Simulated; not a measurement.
# The (110) face of zinc-blende SiC (16-atom slab): surface electronic structure, part 2 of 4

Aim: the bands that angle-resolved photoemission would see on the (110) face of zinc-blende SiC (16-atom slab), and the vacuum level.

DFT, PBE, plane-wave PAW, default files, scalar-relativistic.

So far, gap on the k-mesh (eV): step 2 (the crystal that the slab is cut from) 1.36.

### 3. Relaxation

System of this step: SiC. The cell holds 16 atoms: 8 C and 8 Si. Its edges and angles: a = 4.358 Å, b = 3.082 Å, c = 23.785 Å, α = 90.0°, β = 90.0°, γ = 90.0°. It derives from SiC. How the cell was made: stoichiometric; both faces alike. Regions: L1, 2 atoms (1 Si and 1 C); L2, 2 atoms (1 Si and 1 C); L3, 2 atoms (1 Si and 1 C); mid, 4 atoms (2 C and 2 Si); rest, 6 atoms (3 C and 3 Si). Vacuum lies along c.

The cut or typed positions aren't at rest, and spectra shift with geometry, so the relaxation comes first. 4 atoms are held to stand for the bulk.

input.yaml

```yaml
crystal:
  lattice:
    - [4.358, 0.0, 0.0]
    - [0.0, 3.0815713524, 0.0]
    - [0.0, 0.0, 23.7854997334]
  atoms:
    - { symbol: C, position: [0.75, 0.5, 0.726724262] }
    - { symbol: Si, position: [1.0, 0.0, 0.726724262] }
    - { symbol: C, position: [0.25, 0.0, 0.661945901] }
    - { symbol: Si, position: [0.5, 0.5, 0.661945901] }
    - { symbol: C, position: [0.75, 0.5, 0.597167541] }
    - { symbol: Si, position: [1.0, 0.0, 0.597167541] }
    - { symbol: C, position: [0.25, 0.0, 0.53238918] }
    - { symbol: Si, position: [0.5, 0.5, 0.53238918] }
    - { symbol: Si, position: [1.0, 0.0, 0.46761082] }
    - { symbol: C, position: [0.75, 0.5, 0.46761082] }
    - { symbol: C, position: [0.25, 0.0, 0.402832459] }
    - { symbol: Si, position: [0.5, 0.5, 0.402832459] }
    - { symbol: C, position: [0.75, 0.5, 0.338054099] }
    - { symbol: Si, position: [1.0, 0.0, 0.338054099] }
    - { symbol: C, position: [0.25, 0.0, 0.273275738] }
    - { symbol: Si, position: [0.5, 0.5, 0.273275738] }
kpoints:
  mp_grid: { grid: [8, 10, 1] }
scf:
  occupations: { method: fermi_dirac, width: 0.05 }
  n_extra_bands: 13
hamiltonian:
  xc: pbe
  pseudopotentials: { kind: paw }
output:
  forces: true
  write_potential: true
  volumetric_format: []
relax:
  f_tol: 0.03
  max_steps: 45
  constraints: [{ sites: [6, 7, 8, 9] }]
```

Run with:

```
> dft run input.yaml --threads 4 --pin off --max-ram 14336MiB --backend cpu --events-out ev --progress --plain --runs-dir out
```

Numbers of over 12 decimals in the logs are rounded to 6 here.

Log:

```text
[...]
Crystal: 16 atoms, lattice volume = 319.427 Å³
Basis set: ecut = 420 eV, 6211 PW (Γ), exchange–correlation on 60×48×320 points (8 copies of the dense FFT grid, shifted against one another)
Bands: 45, of which v1, the nominal top of the filled ones, is band 32 counted from 1 (31 counted from 0)
Symmetry: 4 space group operations
[...]
k-points: 30 of 80 (time reversal used)
[...]
SCF iter   1: F=—  HF=-7091.139488 eV  |F-HF|=—  |Δ(HF+E_count)|=         —  Δρ=5.68e-3  dr2=2.77e-1  ethr=1.77e-3  ⟨swp⟩=11.0  Hψ=8688  notcnv=0  defer=73
[...]
SCF iter   6: F=-7091.096447 eV  HF=-7091.096444 eV  |F-HF|=2.61e-6  |Δ(HF+E_count)|=   1.05e-5  Δρ=4.63e-5  dr2=7.64e-6  ethr=3.52e-8  ⟨swp⟩=13.9  Hψ=14608  notcnv=0
SCF 1 converged in 6 iterations: F = -7091.096447 eV  dr2 = 7.64e-6
[...]
relax step   1: F+E_penalty+E_count = -7091.09644662 eV  Δ(F+E_penalty+E_count) = +0.000e0 eV  max|allowed force component| = 2.850e0 eV/Å  Δτ_max = 0.0000 Å  (6 SCF iters, dr2 threshold 2.25e-5 eV, accepted)
[...]
iter 1 solved again at ethr=6.49e-4 eV; its pass at ethr=3.10e-3 eV (dr2=4.15e-1 eV) is discarded
[...]
SCF iter   6: F=-7092.016020 eV  HF=-7092.016022 eV  |F-HF|=2.30e-6  |Δ(HF+E_count)|=   2.42e-5  Δρ=3.81e-5  dr2=9.20e-6  ethr=1.48e-7  ⟨swp⟩=14.0  Hψ=14134  notcnv=0
SCF 2 converged in 6 iterations: F = -7092.016020 eV  dr2 = 9.20e-6
[...]
relax step   2: F+E_penalty+E_count = -7092.01601995 eV  Δ(F+E_penalty+E_count) = -9.196e-1 eV  max|allowed force component| = 1.532e0 eV/Å  Δτ_max = 0.1928 Å  (6 SCF iters, dr2 threshold 1.00e-4 eV, accepted)
[...]
SCF iter   6: F=-7092.307827 eV  HF=-7092.307827 eV  |F-HF|=2.15e-7  |Δ(HF+E_count)|=   7.90e-6  Δρ=3.74e-5  dr2=6.77e-6  ethr=1.56e-7  ⟨swp⟩=12.1  Hψ=13576  notcnv=0
SCF 3 converged in 6 iterations: F = -7092.307827 eV  dr2 = 6.77e-6
[...]
relax step   3: F+E_penalty+E_count = -7092.30782691 eV  Δ(F+E_penalty+E_count) = -2.918e-1 eV  max|allowed force component| = 6.073e-1 eV/Å  Δτ_max = 0.1472 Å  (6 SCF iters, dr2 threshold 1.00e-4 eV, accepted)
[...]
relax step   4: F+E_penalty+E_count = -7092.33609890 eV  Δ(F+E_penalty+E_count) = -2.827e-2 eV  max|allowed force component| = 9.954e-2 eV/Å  Δτ_max = 0.0450 Å  (5 SCF iters, dr2 threshold 5.79e-5 eV, accepted)
SCF iter   1: F=—  HF=-7092.339221 eV  |F-HF|=—  |Δ(HF+E_count)|=         —  Δρ=1.22e-3  dr2=5.50e-3  ethr=6.71e-5  ⟨swp⟩=2.9  Hψ=3072  notcnv=0  defer=210
[...]
SCF iter   7: F=-7092.337331 eV  HF=-7092.337331 eV  |F-HF|=3.55e-11  |Δ(HF+E_count)|=   9.78e-9  Δρ=1.69e-6  dr2=1.31e-8  ethr=1.56e-10  ⟨swp⟩=11.0  Hψ=9632  notcnv=0
SCF 5 converged in 7 iterations: F = -7092.337331 eV  dr2 = 1.31e-8
relax step   5: F+E_penalty+E_count = -7092.33733135 eV  Δ(F+E_penalty+E_count) = -1.232e-3 eV  max|allowed force component| = 2.418e-2 eV/Å  Δτ_max = 0.0132 Å  (7 SCF iters, accepted)
NSCF: frozen V_eff on 30 k-points
the band table was solved once a step of the walk had ended and its energy, with any forces and stress, was formed, with the checks that follow a solve (10211 applications of the Hamiltonian). They found nothing against the state; the energy, forces and stress were not computed again (output.eigenvalues in the input reference)
WARN: The output density's exchange-correlation potential varies sharply where the density is thin. Do not read a vacuum level from v_tot or v_xc, or from such a field of the output density. On a cell that repeats whose density bears no net charge and no dipole along the vacuum's axis use v_es (v_loc + v_h of the components); under efield.dipole_correction with no amplitude use v_es + v_field, which holds any externa [...]
SCF converged after 7 iterations
Free energy (F): -7092.337331 eV
[...]
Internal energy: -7092.336182 eV  (E = F + TS)
E sigma→0 (E₀):  -7092.336757 eV
Entropy (-TS):   -0.001149 eV (-0.072 meV/atom)
Fermi energy:    2.697010 eV
[...]
--- Forces (eV/Å), atoms counted from 1 ---
  atom   1  C      0.02417750     0.00000000     0.01274746
  atom   2  Si     0.00510118     0.00000000    -0.00606347
  atom   3  C     -0.00178477     0.00000000     0.01183449
  atom   4  Si    -0.01635029     0.00000000    -0.00702509
  atom   5  C     -0.00836121     0.00000000    -0.00241835
  atom   6  Si     0.00400403     0.00000000    -0.00349594
  atom   7  C     -0.01106234    -0.00000000     0.11536417
  atom   8  Si     0.00429253     0.00000000     0.17828259
  atom   9  Si     0.00429253     0.00000000    -0.17828259
  atom  10  C     -0.01106234    -0.00000000    -0.11536417
  atom  11  C     -0.00836121     0.00000000     0.00241835
  atom  12  Si     0.00400403     0.00000000     0.00349594
  atom  13  C     -0.00178477     0.00000000    -0.01183449
  atom  14  Si    -0.01635029     0.00000000     0.00702509
  atom  15  C      0.02417750     0.00000000    -0.01274746
  atom  16  Si     0.00510118     0.00000000     0.00606347
  max |Σ_I F_I| component: 3.33e-5 eV/Å
--- Band table (eV; the first three rows and the last of 30) ---
  k-point 0: bands = [... 28 lower, 1.7879, 1.9505, 2.0264, 2.2113, 3.8287, 4.5537, 5.3904, 5.5072, ... 9 higher]
  k-point 1: bands = [... 28 lower, 1.3124, 1.3602, 1.9994, 2.0845, 4.4160, 5.1150, 5.5744, 5.6073, ... 9 higher]
  k-point 2: bands = [... 28 lower, 0.7090, 1.0044, 1.8413, 1.8595, 4.9800, 5.1062, 5.8382, 6.1219, ... 9 higher]
  k-point 29: bands = [... 28 lower, 0.7297, 0.7297, 2.4634, 2.4634, 4.1855, 4.1855, 6.9662, 6.9662, ... 9 higher]
--- Relaxed structure (5 steps of the walk, 5 accepted, 0 SCFs on fresh bases) ---
  F+E_penalty+E_count = -7092.33733135 eV   max|allowed force component| = 2.418e-2 eV/Å
  atoms:
    - { symbol: C, position: [0.753746, 0.5, 0.727963] }
    - { symbol: Si, position: [0.950486, 0, 0.717563] }
    - { symbol: C, position: [0.255191, 0, 0.663335] }
    - { symbol: Si, position: [0.500553, 0.5, 0.665010] }
    - { symbol: C, position: [0.746821, 0.5, 0.597700] }
    - { symbol: Si, position: [0.997719, 0.0, 0.597107] }
    - { symbol: C, position: [0.25, 0.0, 0.532389] }
    - { symbol: Si, position: [0.5, 0.5, 0.532389] }
    - { symbol: Si, position: [1.0, 0.0, 0.467611] }
    - { symbol: C, position: [0.75, 0.5, 0.467611] }
    - { symbol: C, position: [0.246821, 0.0, 0.402300] }
    - { symbol: Si, position: [0.497719, 0.5, 0.402893] }
    - { symbol: C, position: [0.755191, 0.5, 0.336665] }
    - { symbol: Si, position: [1.000553, 0, 0.334990] }
    - { symbol: C, position: [0.253746, 0, 0.272037] }
    - { symbol: Si, position: [0.450486, 0.5, 0.282437] }
```

It took 96 s on 4 threads of Intel Xeon at 2.50GHz (Skylake/Cascade Lake), shared host; peak memory 0.87 GiB.

Step by step:

```
step  energy less that of the first step (eV)  largest force component (eV/Å)
   1                                   0.0000                          2.8503
   2                                  -0.9196                          1.5322
   3                                  -1.2114                          0.6073
   4                                  -1.2397                          0.0995
   5                                  -1.2409                          0.0242
```

The run keeps the 4 symmetry operations that it works with, so distortions that break them were not tested.

The atoms that moved most (Å):

```
atom      dx     dy      dz  length
Si16  -0.216  0.000   0.218   0.307
 Si2  -0.216  0.000  -0.218   0.307
 Si4   0.002  0.000   0.073   0.073
Si14   0.002  0.000  -0.073   0.073
  C3   0.023  0.000   0.033   0.040
 C13   0.023  0.000  -0.033   0.040
  C1   0.016  0.000   0.029   0.034
 C15   0.016  0.000  -0.029   0.034
```

This step gave:

```
free energy                                                         : -7092.3373 eV
energy at zero smearing                                             : -7092.3368 eV
smearing term TS                                                    : 0.001149 eV
Fermi energy                                                        : 2.697 eV
symmetry operations                                                 : 4
gap on the k-mesh                                                   : 0.3916 eV
ionisation potential, upper face                                    : 5.544 eV
upper vacuum level less the lowest empty level (Kohn–Sham affinity) : 5.152 eV
ionisation potential, lower face                                    : 5.544 eV
```

The relaxation ends 78 meV an atom lower, with a largest force component of 0.024 eV/Å on the free atoms.

### 4. Bands by layer

The main run: bands along the zone's path, each state's share in the top and middle regions, the DOS and the planar potential.

input.yaml

```yaml
crystal:
  lattice:
    - [4.358, 0.0, 0.0]
    - [0.0, 3.0815713524, 0.0]
    - [0.0, 0.0, 23.7854997334]
  atoms:
    - { symbol: C, position: [0.7537462506, 0.5, 0.7279634967] }
    - { symbol: Si, position: [0.950485807, 0.0, 0.7175630593] }
    - { symbol: C, position: [0.2551906501, 0.0, 0.6633354744] }
    - { symbol: Si, position: [0.5005531299, 0.5, 0.6650096848] }
    - { symbol: C, position: [0.7468210596, 0.5, 0.5977002731] }
    - { symbol: Si, position: [0.9977190779, 0.0, 0.597107442] }
    - { symbol: C, position: [0.25, 0.0, 0.53238918] }
    - { symbol: Si, position: [0.5, 0.5, 0.53238918] }
    - { symbol: Si, position: [1.0, 0.0, 0.46761082] }
    - { symbol: C, position: [0.75, 0.5, 0.46761082] }
    - { symbol: C, position: [0.2468210596, 0.0, 0.4022997269] }
    - { symbol: Si, position: [0.4977190779, 0.5, 0.402892558] }
    - { symbol: C, position: [0.7551906501, 0.5, 0.3366645256] }
    - { symbol: Si, position: [1.0005531299, 0.0, 0.3349903152] }
    - { symbol: C, position: [0.2537462506, 0.0, 0.2720365033] }
    - { symbol: Si, position: [0.450485807, 0.5, 0.2824369407] }
kpoints:
  mp_grid: { grid: [10, 12, 1] }
scf:
  occupations: { method: fermi_dirac, width: 0.05 }
  n_extra_bands: 13
hamiltonian:
  xc: pbe
  pseudopotentials: { kind: paw }
output:
  forces: true
  write_potential: true
  volumetric_format: []
  dos:
    projected: true
    de: 0.05
    e_range: [-30, 12]
    method: { smearing: { sigma: 0.15, scheme: gaussian } }
  eigenstates:
    kpoints:
      - [0.5, 0.0, 0.0]
      - [0.4375, 0.0, 0.0]
      - [0.375, 0.0, 0.0]
      - [0.3125, 0.0, 0.0]
      - [0.25, 0.0, 0.0]
      - [0.1875, 0.0, 0.0]
      # [... 28 more points ...]
      - [0.5, 0.1, 0.0]
      - [0.5, 0.05, 0.0]
    e_range: [-8.0, 4.0]
    unfold:
      supercell_matrix: [[1, 0, 0], [0, 1, 0], [0, 0, 1]]
      layers:
        axis: 3
        edges: [0.112518, 0.369778, 0.403391, 0.596609, 0.631354, 0.896132]
```

Log:

```text
[...]
Crystal: 16 atoms, lattice volume = 319.427 Å³
Basis set: ecut = 420 eV, 6211 PW (Γ), exchange–correlation on 60×48×320 points (8 copies of the dense FFT grid, shifted against one another)
Bands: 45, of which v1, the nominal top of the filled ones, is band 32 counted from 1 (31 counted from 0)
Symmetry: 4 space group operations
[...]
k-points: 42 of 120 (time reversal used)
[...]
SCF iter   1: F=—  HF=-7092.351643 eV  |F-HF|=—  |Δ(HF+E_count)|=         —  Δρ=4.28e-3  dr2=7.79e-2  ethr=1.77e-3  ⟨swp⟩=11.6  Hψ=12645  notcnv=0  defer=103
[...]
SCF iter   8: F=-7092.338032 eV  HF=-7092.338032 eV  |F-HF|=1.60e-9  |Δ(HF+E_count)|=   5.03e-8  Δρ=1.89e-6  dr2=1.16e-8  ethr=1.56e-10  ⟨swp⟩=27.8  Hψ=20433  notcnv=0
SCF 1 converged in 8 iterations: F = -7092.338032 eV  dr2 = 1.16e-8
[...]
SCF converged after 8 iterations
Free energy (F): -7092.338032 eV
[...]
Internal energy: -7092.337043 eV  (E = F + TS)
E sigma→0 (E₀):  -7092.337538 eV
Entropy (-TS):   -0.000989 eV (-0.062 meV/atom)
Fermi energy:    2.704568 eV
[...]
--- Forces (eV/Å), atoms counted from 1 ---
  atom   1  C      0.02429441     0.00000000     0.01296970
  atom   2  Si     0.00531894    -0.00000000    -0.00604537
  atom   3  C     -0.00201200     0.00000000     0.01191653
  atom   4  Si    -0.01640162     0.00000000    -0.00762895
  atom   5  C     -0.00824016    -0.00000000    -0.00200951
  atom   6  Si     0.00395665    -0.00000000    -0.00349798
  atom   7  C     -0.01109847     0.00000000     0.11533144
  atom   8  Si     0.00417688     0.00000000     0.17813335
  atom   9  Si     0.00417688     0.00000000    -0.17813335
  atom  10  C     -0.01109847     0.00000000    -0.11533144
  atom  11  C     -0.00824016    -0.00000000     0.00200951
  atom  12  Si     0.00395665    -0.00000000     0.00349798
  atom  13  C     -0.00201200     0.00000000    -0.01191653
  atom  14  Si    -0.01640162     0.00000000     0.00762895
  atom  15  C      0.02429441     0.00000000    -0.01296970
  atom  16  Si     0.00531894    -0.00000000     0.00604537
  max |Σ_I F_I| component: 1.07e-5 eV/Å
--- Band table (eV; the first three rows and the last of 42) ---
  k-point 0: bands = [... 28 lower, 1.7881, 1.9508, 2.0261, 2.2111, 3.8289, 4.5538, 5.3902, 5.5072, ... 9 higher]
  k-point 1: bands = [... 28 lower, 1.4329, 1.5267, 2.0105, 2.1213, 4.2704, 5.0037, 5.4928, 5.5860, ... 9 higher]
  k-point 2: bands = [... 28 lower, 0.8598, 1.0473, 1.9128, 1.9170, 4.8959, 5.2046, 5.7307, 6.1322, ... 9 higher]
  k-point 41: bands = [... 28 lower, 0.7298, 0.7298, 2.4627, 2.4627, 4.1856, 4.1856, 6.9665, 6.9665, ... 9 higher]
```

Wall time 64 s (4 threads); peak memory 1.1 GiB.

Numbers from this step:

* free energy: -7092.3380 eV
* energy at zero smearing: -7092.3375 eV
* smearing term TS: 9.89e-4 eV
* Fermi energy: 2.705 eV
* gap on the k-mesh: 0.3925 eV
* share of occupied states in no projected shell: 0.0111 of the occupied states in the window

A(k,E), total over k along the path and E. Zero: valence-band maximum.

Ten even steps from '0' (0.1 eV⁻¹) to '9' (13.1 eV⁻¹), each cell a mean:
```
0000011101000001011000012222100000000
0000000000000001100000210000000000000
0000000000000000110022000000000000000
0000000000000000012200000000000000000
0000011111000000002222222222222222100
2222223443222212221100000000000001122
0000233222200111000000000000000000000
2246543333421100000000000000000112222
8863222112241011100000012323434566688
9643221111112210012222233333232321469
2533333211223243321122343332224323552
0044422333233424222222311001120003400
0112132343322322534325333332320023100
2001313212322242365453323332212242022
0110121111222223223454200001000330200
0000020022131333113312453332212302000
2101102211234222320000012331033011222
0120001212112312300000000001210032100
0001010011000131120000000000000310000
0000200011111001015300000000003410000
2222111100000110132451000000133112222
0000011111112233321135312222444000000
```
Columns: k along the path (Å⁻¹) from 0 to 3.48 (not evenly spaced); rows upwards: E (eV) from -7.46 to 1.75.

A(k,E), top over k along the path and E. Zero: valence-band maximum.

Ten even steps from '0' (0.03 eV⁻¹) to '9' (3.44 eV⁻¹), each cell a mean:
```
0000011001000012001000024443100000000
0000000000000001200000420000000000000
0000000000000000220134000000000000000
0000000000000000024310000000000000000
0011111121000000013344444444444443210
4443333443344323431110000000000011344
0000123222100121000000000000000000000
1124533333311100000000000000000011111
5664222111220001100000011212323344455
9753211111112100012222222222132210369
3543343211223233321123233332323322463
0034423344234323333322311001110002400
0102132344322422322223233333320014100
2001323212333241232233333332113233022
0111011111222222112242100000000230200
0000010011131233123312332222211302000
2101102211124222320000001111033021222
1120001111112312200000000000110032111
0000010000000121120000000000000410000
0000100011111001014300000000004320000
3223211000000110123341000000033212333
0000021111112233321245411112433000000
```
Columns: k along the path (Å⁻¹) from 0 to 3.48 (not evenly spaced); rows upwards: E (eV) from -7.46 to 1.75.

A(k,E), middle over k along the path and E. Zero: valence-band maximum.

Ten even steps from '_' (0.02 eV⁻¹) to '@' (5.32 eV⁻¹), each cell a mean:
```
__________......__..______________..::..__________________________________
________________..________________________________________________________
__________________________________________________________________________
____________________________________..____________________________________
________________..________________________________________________________
________....--==----..____________________________________________________
________--==--....::::____________________________________________________
::--**%%**----------==--....________________________________....::::--::::
@@@@**--::::::::..::::++::........____________..::------====++++######@@@@
%%++--::............__..----..____..::::::::::--==------::--::--::__--++%%
..==--::------::....::::--::==::::..__....::--++------::::..==::::::++++..
____==----....::::--..::::==::++........::::--..______....--______==--____
__..__--..--::::--::::..::::..::**==++==--++::::::::::..--::____::--______
::____..--..::..__::......::==::==%%******::....::..::::::..::::==::__::::
__....__..::....____::..::::--==::::==****++::________________==::__::____
__________::____......::..--==--....::....--++**==----::::__--::__::______
....________--::....::--==::::::::::__________..--====::__----__..........
__..::______..::::::::::--::....--..__________________::--::____::::______
______..__..____....______..--::..::__________________________....________
________::______..........____..__..++--____________________..++..________
................__________....__..--::--++________________..--..__........
__________................::::--::..__..::**::..::::::::==++++____________
```
Columns: k along the path (Å⁻¹) from 0 to 3.48 (not evenly spaced); rows upwards: E (eV) from -7.46 to 1.75.

(Continued in part 3 of 4.)

[Logs are printed without paths, hosts, clocks, repeated set-up lines and the standing remarks that a program may print on its own settings, such as how far it seeks lower states.]

[Hosts, paths, dates, database ids (printed as entryN), source tags and the programs' standing remarks are cut or masked in the printed files.]

[Maps of the electrostatic potential energy from the program leave out the sawtooth potential of an applied field or a dipole correction, so their vacuum need not be flat; work functions include it.]
